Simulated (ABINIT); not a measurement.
**NaHO (R3m): G0W0 in ABINIT against the bands in the self-energy**

Wanted: the cheapest bands in the self-energy that holds the gap of NaHO (R3m).

Main program and level: ABINIT 10.8.3; LDA and many-body steps on it, plane waves.

## 1. Starting point

The structure is trigonal, space group R3m (No. 160). Conventional cell: a = 3.811 Å, b = 3.811 Å, c = 7.622 Å, α = 90.00°, β = 90.00°, γ = 120.00°. Nearest to Na lie 3 H at 2.26 Å and 6 O at 2.44 to 2.65 Å. H has 1 O at 0.97 Å and 3 Na at 2.26 Å nearest. Nearest to O lie 1 H at 0.97 Å and 6 Na at 2.44 to 2.65 Å. Farther neighbours and most contacts between anions are not listed.

The cell and positions are those that the Materials Project relaxed with its own functionals (PBE, PBE+U or r2SCAN), kept fixed.

## 2. Screening, 4×4×4 mesh, 59 bands, screening to 176.9 eV

This step: ABINIT 10.8.3; RPA screening on LDA, plane waves, norm-conserving pseudopotentials.

The RPA dielectric matrix is built and inverted for each q.

Contents of run.abi:

```
acell 3*1.0 Angstrom
rprim 
  1.905653384186 1.100229494321 2.540512334809
  -1.905653384186 1.100229494321 2.540512334809
  -0.000000000000 -2.200458988704 2.540512334782
ntypat 3
znucl 11 1 8
natom 3
typat 1 2 3
xred 
  0.014030000000 0.014030000000 0.014030000000
  0.613306000000 0.613306000000 0.613306000000
  0.485869000000 0.485869000000 0.485869000000
pp_dirpath "pseudos"
pseudos "Na.upf, H.upf, O.upf"
ecut 38
ngkpt 4 4 4
nshiftk 1
shiftk 0 0 0
kptopt 1
chksymbreak 0
istwfk *1
occopt 1
irdwfk 1
optdriver 3
nband 59
ecuteps 6.5
inclvkb 2
awtr 1
symchi 1
indata_prefix "in"
outdata_prefix "out"
tmpdata_prefix "tmp"
```

Started as:

```console
> OMP_NUM_THREADS=1 mpirun -n 4 abinit run.abi > log
```

Output:

```text
.Version 10.8.3 of ABINIT. v10.8.2 released Aug 2026.

 Symmetries : space group R3 m (#160); Bravais hR (rhombohedral)
[... echo of the input left out ...]
== DATASET  1 ==================================================================
-   mpi_nproc: 4, omp_nthreads: 1 (-1 if OMP is not activated)

--- !DatasetInfo
iteration_state: {dtset: 1, }
dimensions: {natom: 3, nkpt: 13, mband: 59, nsppol: 1, nspinor: 1, nspden: 1, mpw: 2428, }
cutoff_energies: {ecut:  38.0, pawecutdg:  -1.0, }
electrons: {nelect:   1.60000000E+01, charge:   0.00000000E+00, occopt:   1.00000000E+00, tsmear:   1.00000000E-02, }

 SCREENING: Calculation of the susceptibility and dielectric matrices

 Based on a program developped by R.W. Godby, V. Olevano, G. Onida, and L. Reining.
 Incorporated in ABINIT by V. Olevano, G.-M. Rignanese, and M. Torrent.
.Using double precision arithmetic ; gwpc =  8

[... cell and pseudopotentials left out ...]
--------------------------------------------------------------------------------

 ==== K-mesh for the wavefunctions ====
 Number of points in the irreducible wedge :    13
[... list of points left out ...]
 Together with  6 symmetry operations and time-reversal symmetry
 yields    64 points in the full Brillouin Zone.

 ==== Q-mesh for the screening function ====
 Number of points in the irreducible wedge :    13
[... list of points left out ...]
 Together with  6 symmetry operations and time-reversal symmetry
 yields    64 points in the full Brillouin Zone.

 setmesh: FFT mesh size selected  =    25x   25x   25
          total number of points  =        15625

 vcoul_init : cutoff-mode = AUXILIARY_FUNCTION
 q-points for optical limit:   1
     1)      0.000010    0.000020    0.000030

- screening: taking advantage of time-reversal symmetry
- Maximum band index for partially occupied states nbvw = 8
- Remaining bands to be divided among processors   nbcw = 51
- Number of bands treated by each node ~12

 Number of electrons calculated from density =   16.0000; Expected =   16.0000
 average of density, n =  0.074186
 r_s =    1.4764
 omega_plasma =   26.2735 [eV]

 calculating chi0 at frequencies [eV] :
  1    0.000000E+00    0.000000E+00
  2    0.000000E+00    2.627347E+01

--------------------------------------------------------------------------------
  q-point number  1        q = ( 0.000000, 0.000000, 0.000000) [r.l.u.]
--------------------------------------------------------------------------------
[... chi0 elements left out ...]
 For q-point:  0.000010 0.000020 0.000030
  dielectric constant =   2.3566
  dielectric constant without local fields =   2.5905

  Average fulfillment of the sum rule on Im[epsilon] for q-point    1 :     49.15  [%]
[... wings left out ...]
  q-point number  2        q = ( 0.250000, 0.000000, 0.000000) [r.l.u.]
--------------------------------------------------------------------------------
[... chi0 elements left out ...]
  Average fulfillment of the sum rule on Im[epsilon] for q-point    2 :     63.41  [%]

 [... 11 further q-points ...]
```

The job ended after 38 s (4 MPI ranks of Arm Neoverse N1, shared host; peak memory 0.58 GiB).

Numbers from this step:

- ε∞ with local fields, on this mesh, along the program's q direction: 2.357
- the same without local fields: 2.591
- plasma frequency: 26.27 eV
- plane waves in the screening matrix: 161

Local fields lower ε∞ by 9 %. On a Γ-centred mesh this coarse the value itself is usually too large, while a short band sum pulls it down.

## 3. 16 bands

This step: G0W0 on LDA, plane waves, norm-conserving pseudopotentials.

Edit run.abi of step 2 so:

```diff
@@ -24,8 +24,15 @@
 irdwfk 1
-optdriver 3
-nband 59
+optdriver 4
+nband 16
+gwcalctyp 0
+ecutsigx 38
+symsigma 1
+nkptgw 1
+kptgw 
+  0.0000000000 0.0000000000 0.0000000000
+bdgw 
+  7 11
 ecuteps 6.5
-inclvkb 2
-awtr 1
-symchi 1
+irdscr 1
+ppmodel 1
 indata_prefix "in"
```

Output:

```text
.Version 10.8.3 of ABINIT. v10.8.2 released Aug 2026.

 Symmetries : space group R3 m (#160); Bravais hR (rhombohedral)
[... echo of the input left out ...]
== DATASET  1 ==================================================================
-   mpi_nproc: 4, omp_nthreads: 1 (-1 if OMP is not activated)

--- !DatasetInfo
iteration_state: {dtset: 1, }
dimensions: {natom: 3, nkpt: 13, mband: 16, nsppol: 1, nspinor: 1, nspden: 1, mpw: 2428, }
cutoff_energies: {ecut:  38.0, pawecutdg:  -1.0, }
electrons: {nelect:   1.60000000E+01, charge:   0.00000000E+00, occopt:   1.00000000E+00, tsmear:   1.00000000E-02, }

 SIGMA: Calculation of the GW corrections

 Based on a program developped by R.W. Godby, V. Olevano, G. Onida, and L. Reining.
 Incorporated in ABINIT by V. Olevano, G.-M. Rignanese, and M. Torrent.
.Using double precision arithmetic ; gwpc =  8

[... cell and pseudopotentials left out ...]
--------------------------------------------------------------------------------

 ==== K-mesh for the wavefunctions ====
 Number of points in the irreducible wedge :    13
[... list of points left out ...]
 Together with  6 symmetry operations and time-reversal symmetry
 yields    64 points in the full Brillouin Zone.

 ==== Q-mesh for screening function ====
 Number of points in the irreducible wedge :    13
[... list of points left out ...]
 Together with  6 symmetry operations and time-reversal symmetry
 yields    64 points in the full Brillouin Zone.

 vcoul_init : cutoff-mode = AUXILIARY_FUNCTION
 q-points for optical limit:   1
     1)      0.000010    0.000020    0.000030
 setmesh: FFT mesh size selected  =    36x   36x   36
          total number of points  =        46656

 Number of electrons calculated from density =   16.0000; Expected =   16.0000
 average of density, n =  0.074186
 r_s =    1.4764
 omega_plasma =   26.2735 [eV]

 === KS Band Gaps ===
  >>>> For spin  1
   Minimum direct gap =   3.0749 [eV], located at k-point      :   0.0000  0.0000  0.0000
   Fundamental gap    =   3.0749 [eV], Top of valence bands at :   0.0000  0.0000  0.0000
                                       Bottom of conduction at :   0.0000  0.0000  0.0000
 SIGMA fundamental parameters:
 PLASMON POLE MODEL  1
 number of plane-waves for SigmaX                 2413
 number of plane-waves for SigmaC and W            161
 number of plane-waves for wavefunctions          2413
 number of bands                                    16
 number of independent spin polarizations            1
 number of spinorial components                      1
 number of k-points in IBZ                          13
 number of q-points in IBZ                          13
 number of symmetry operations                       6
 number of k-points in BZ                           64
 number of q-points in BZ                           64
 number of frequencies for dSigma/dE                 9
 frequency step for dSigma/dE [eV]                0.25
 number of omega for Sigma on real axis              0
 max omega for Sigma on real axis  [eV]           0.00
 zcut for avoiding poles [eV]                     0.10

 EPSILON^-1 parameters (SCR file):
 dimension of the eps^-1 matrix on file            161
 dimension of the eps^-1 matrix used               161
 number of plane-waves for wavefunctions          2413
 number of bands                                    59
 number of q-points in IBZ                          13
 number of frequencies                               2
 number of real frequencies                          1
 number of imag frequencies                          1

 matrix elements of self-energy operator (all in [eV])

 Perturbative Calculation

--- !SelfEnergy_ee
iteration_state: {dtset: 1, }
kpoint     : [   0.000,    0.000,    0.000, ]
spin       : 1
KS_gap     :    3.075
QP_gap     :    5.729
Delta_QP_KS:    2.654
data: !SigmaeeData |
     Band     E0 <VxcDFT>   SigX SigC(E0)      Z dSigC/dE  Sig(E)    E-E0       E
        7  -0.702 -18.927 -24.865   4.979   0.792  -0.262 -19.687  -0.760  -1.462
        8  -0.702 -18.927 -24.865   4.979   0.792  -0.262 -19.687  -0.760  -1.462
        9   2.373 -10.279  -5.721  -2.376   0.868  -0.152  -8.385   1.894   4.267
       10  12.151  -7.750  -2.331  -2.621   0.882  -0.133  -5.281   2.469  14.621
       11  12.151  -7.750  -2.331  -2.621   0.882  -0.133  -5.281   2.469  14.621

== END DATASET(S) ==============================================================
================================================================================

 -outvars: echo values of variables after computation  --------
           etotal      0.0000000000E+00
            nband          16
             nkpt          13
          spgroup         160
 [... the other variables as echoed above ...]

 Calculation completed.
```

Wall time 4 s (4 MPI ranks); peak memory 0.48 GiB.

This step gave:

```
G0W0 gap on the points computed              : 5.729 eV
starting gap on the mesh                     : 3.075 eV
k of the valence top                         : 0, 0, 0
k of the conduction bottom                   : 0, 0, 0
Z at the valence top                         : 0.792
Z at the conduction bottom                   : 0.868
least direct G0W0 gap on the computed points : 5.729 eV
```

## 4. 21 bands

The self-energy is evaluated for the states that the input lists, and the levels follow from it, in one-shot runs by the linearised quasiparticle equation.

Edit run.abi of step 3 so:

```diff
@@ -25,3 +25,3 @@
 optdriver 4
-nband 16
+nband 21
 gwcalctyp 0
```

Output:

```text
.Version 10.8.3 of ABINIT. v10.8.2 released Aug 2026.

 Symmetries : space group R3 m (#160); Bravais hR (rhombohedral)
[... echo of the input left out ...]
== DATASET  1 ==================================================================
-   mpi_nproc: 4, omp_nthreads: 1 (-1 if OMP is not activated)

--- !DatasetInfo
iteration_state: {dtset: 1, }
dimensions: {natom: 3, nkpt: 13, mband: 21, nsppol: 1, nspinor: 1, nspden: 1, mpw: 2428, }
cutoff_energies: {ecut:  38.0, pawecutdg:  -1.0, }
electrons: {nelect:   1.60000000E+01, charge:   0.00000000E+00, occopt:   1.00000000E+00, tsmear:   1.00000000E-02, }

 SIGMA: Calculation of the GW corrections

 Based on a program developped by R.W. Godby, V. Olevano, G. Onida, and L. Reining.
 Incorporated in ABINIT by V. Olevano, G.-M. Rignanese, and M. Torrent.
.Using double precision arithmetic ; gwpc =  8

[... cell and pseudopotentials left out ...]
--------------------------------------------------------------------------------

 ==== K-mesh for the wavefunctions ====
 Number of points in the irreducible wedge :    13
[... list of points left out ...]
 Together with  6 symmetry operations and time-reversal symmetry
 yields    64 points in the full Brillouin Zone.

 ==== Q-mesh for screening function ====
 Number of points in the irreducible wedge :    13
[... list of points left out ...]
 Together with  6 symmetry operations and time-reversal symmetry
 yields    64 points in the full Brillouin Zone.

 vcoul_init : cutoff-mode = AUXILIARY_FUNCTION
 q-points for optical limit:   1
     1)      0.000010    0.000020    0.000030
 setmesh: FFT mesh size selected  =    36x   36x   36
          total number of points  =        46656

 Number of electrons calculated from density =   16.0000; Expected =   16.0000
[...]
number of q-points in IBZ                          13
 number of symmetry operations                       6
 number of k-points in BZ                           64
 number of q-points in BZ                           64
 number of frequencies for dSigma/dE                 9
 frequency step for dSigma/dE [eV]                0.25
 number of omega for Sigma on real axis              0
 max omega for Sigma on real axis  [eV]           0.00
 zcut for avoiding poles [eV]                     0.10

 EPSILON^-1 parameters (SCR file):
 dimension of the eps^-1 matrix on file            161
 dimension of the eps^-1 matrix used               161
 number of plane-waves for wavefunctions          2413
 number of bands                                    59
 number of q-points in IBZ                          13
 number of frequencies                               2
 number of real frequencies                          1
 number of imag frequencies                          1

 matrix elements of self-energy operator (all in [eV])

 Perturbative Calculation

--- !SelfEnergy_ee
iteration_state: {dtset: 1, }
kpoint     : [   0.000,    0.000,    0.000, ]
spin       : 1
KS_gap     :    3.075
QP_gap     :    5.780
Delta_QP_KS:    2.705
data: !SigmaeeData |
     Band     E0 <VxcDFT>   SigX SigC(E0)      Z dSigC/dE  Sig(E)    E-E0       E
        7  -0.702 -18.927 -24.865   4.744   0.790  -0.266 -19.870  -0.943  -1.645
        8  -0.702 -18.927 -24.865   4.744   0.790  -0.266 -19.870  -0.943  -1.645
        9   2.373 -10.279  -5.721  -2.523   0.866  -0.155  -8.517   1.762   4.135
       10  12.151  -7.750  -2.331  -3.006   0.874  -0.144  -5.640   2.110  14.261
       11  12.151  -7.750  -2.331  -3.006   0.874  -0.144  -5.640   2.110  14.261

== END DATASET(S) ==============================================================
================================================================================

 -outvars: echo values of variables after computation  --------
           etotal      0.0000000000E+00
            nband          21
             nkpt          13
          spgroup         160
 [... the other variables as echoed above ...]

 Calculation completed.
```

The job ended after 4.3 s (4 MPI ranks; peak memory 0.48 GiB; 17 s of CPU time).

Numbers from this step:

- G0W0 gap on the points computed: 5.780 eV
- starting gap on the mesh: 3.075 eV
- k of the valence top: 0, 0, 0
- k of the conduction bottom: 0, 0, 0
- Z at the valence top: 0.79
- Z at the conduction bottom: 0.866
- least direct G0W0 gap on the computed points: 5.780 eV

The gap on the mesh goes from 3.07 eV to 5.78 eV, a correction of +2.71 eV.

## 5. 38 bands

Edit run.abi of step 4 so:

```diff
@@ -25,3 +25,3 @@
 optdriver 4
-nband 21
+nband 38
 gwcalctyp 0
```

Output:

```text
.Version 10.8.3 of ABINIT. v10.8.2 released Aug 2026.

 Symmetries : space group R3 m (#160); Bravais hR (rhombohedral)
[... echo of the input left out ...]
== DATASET  1 ==================================================================
-   mpi_nproc: 4, omp_nthreads: 1 (-1 if OMP is not activated)

--- !DatasetInfo
iteration_state: {dtset: 1, }
dimensions: {natom: 3, nkpt: 13, mband: 38, nsppol: 1, nspinor: 1, nspden: 1, mpw: 2428, }
cutoff_energies: {ecut:  38.0, pawecutdg:  -1.0, }
[...]
9   2.373 -10.279  -5.721  -2.711   0.864  -0.157  -8.683   1.596   3.969
       10  12.151  -7.750  -2.331  -3.362   0.869  -0.151  -5.963   1.788  13.939
       11  12.151  -7.750  -2.331  -3.362   0.869  -0.151  -5.963   1.788  13.939

== END DATASET(S) ==============================================================
================================================================================

 -outvars: echo values of variables after computation  --------
           etotal      0.0000000000E+00
            nband          38
             nkpt          13
          spgroup         160
 [... the other variables as echoed above ...]

 Calculation completed.
```

The job ended after 4.8 s (4 MPI ranks; peak memory 0.49 GiB).

This step gave:

| Property | Result |
| --- | --- |
| G0W0 gap on the points computed | 5.937 eV |
| starting gap on the mesh | 3.075 eV |
| k of the valence top | 0, 0, 0 |
| k of the conduction bottom | 0, 0, 0 |
| least direct G0W0 gap on the computed points | 5.937 eV |

Against the run before, the gap moves by +0.157 eV.

## 6. 59 bands

Edit run.abi of step 5 so:

```diff
@@ -25,3 +25,3 @@
 optdriver 4
-nband 38
+nband 59
 gwcalctyp 0
```

Output:

```text
.Version 10.8.3 of ABINIT. v10.8.2 released Aug 2026.

 Symmetries : space group R3 m (#160); Bravais hR (rhombohedral)
[... echo of the input left out ...]
== DATASET  1 ==================================================================
-   mpi_nproc: 4, omp_nthreads: 1 (-1 if OMP is not activated)

--- !DatasetInfo
iteration_state: {dtset: 1, }
dimensions: {natom: 3, nkpt: 13, mband: 59, nsppol: 1, nspinor: 1, nspden: 1, mpw: 2428, }
cutoff_energies: {ecut:  38.0, pawecutdg:  -1.0, }
[...]
9   2.373 -10.279  -5.721  -2.783   0.864  -0.158  -8.747   1.532   3.905
       10  12.151  -7.750  -2.331  -3.464   0.868  -0.152  -6.053   1.697  13.849
       11  12.151  -7.750  -2.331  -3.464   0.868  -0.152  -6.053   1.697  13.849

== END DATASET(S) ==============================================================
================================================================================

 -outvars: echo values of variables after computation  --------
           etotal      0.0000000000E+00
            nband          59
             nkpt          13
          spgroup         160
 [... the other variables as echoed above ...]

 Calculation completed.
```

The job ended after 5.5 s (4 MPI ranks; peak memory 0.5 GiB).

This step gave:

```yaml
g0w0_gap_on_the_points_computed: 6.035 eV
starting_gap_on_the_mesh: 3.075 eV
k_of_the_valence_top: 0, 0, 0
k_of_the_conduction_bottom: 0, 0, 0
least_direct_g0w0_gap_on_the_computed_points: 6.035 eV
```

Against the run before, the gap moves by +0.098 eV.

## 7. Side by side

Times are wall times on 4 MPI ranks of Arm Neoverse N1, shared host, good to a factor of about two. A run's time includes the screening step that it read.

```tsv
run	mesh	bands	screening cutoff (eV)	DFT gap (eV)	gap on the mesh (eV)	direct (eV)	ε∞ used	time
16 bands	4×4×4	16	176.9	3.075	5.729	5.729	2.36	42 s
21 bands	4×4×4	21	176.9	3.075	5.780	5.780	2.36	42 s
38 bands	4×4×4	38	176.9	3.075	5.937	5.937	2.36	43 s
59 bands	4×4×4	59	176.9	3.075	6.035	6.035	2.36	44 s
```

## 8. Summary of results

```
16 bands     : 5.729 eV
21 bands     : 5.780 eV
38 bands     : 5.937 eV
59 bands     : 6.035 eV
known limits : not at the basis limit; coarse k mesh
```

What this shows: The setting moved: bands in the self-energy. From 16 bands to 59 bands the gap moves by +0.31 eV. The last step still moves it by +0.098 eV. Bands and screening cutoff are coupled, so a series along one setting does not show full convergence. Bands and cutoff are finite, so the gap is not at the basis limit. The miss can reach some tenths of an eV and take either sign; the mesh is an error of its own. In the G0W0 runs levels were corrected at 1 k point alone, so a gap called «on the mesh» is the least over those, and an edge elsewhere would be missed. The 4×4×4 mesh is coarse for this cell, which bears on the long-range parts of exchange and screening.

[Paths, hosts, dates, memory and timing lines, banners, echoed tables and standing remarks are left out of the program output.]

[Logs are printed without paths, hosts, clocks, repeated set-up lines and the standing remarks that a program may print on its own settings, such as how far it seeks lower states.]

[Runs of the session that timed out or met a known fault of the program may be left out.]

[Hosts, paths, dates, database ids (printed as entryN), source tags and the programs' standing remarks are cut or masked in the printed files.]

[G0W0 gaps are taken among the corrected bands and points alone; a level outside them can change the order at an edge.]

[Where the unnamed code stands beside ABINIT at settings called matched, ABINIT's density can come from a denser mesh and the files from another edition; pairs whose starting gaps differed by over 0.03 eV were left out, so agreement reads better than it is.]
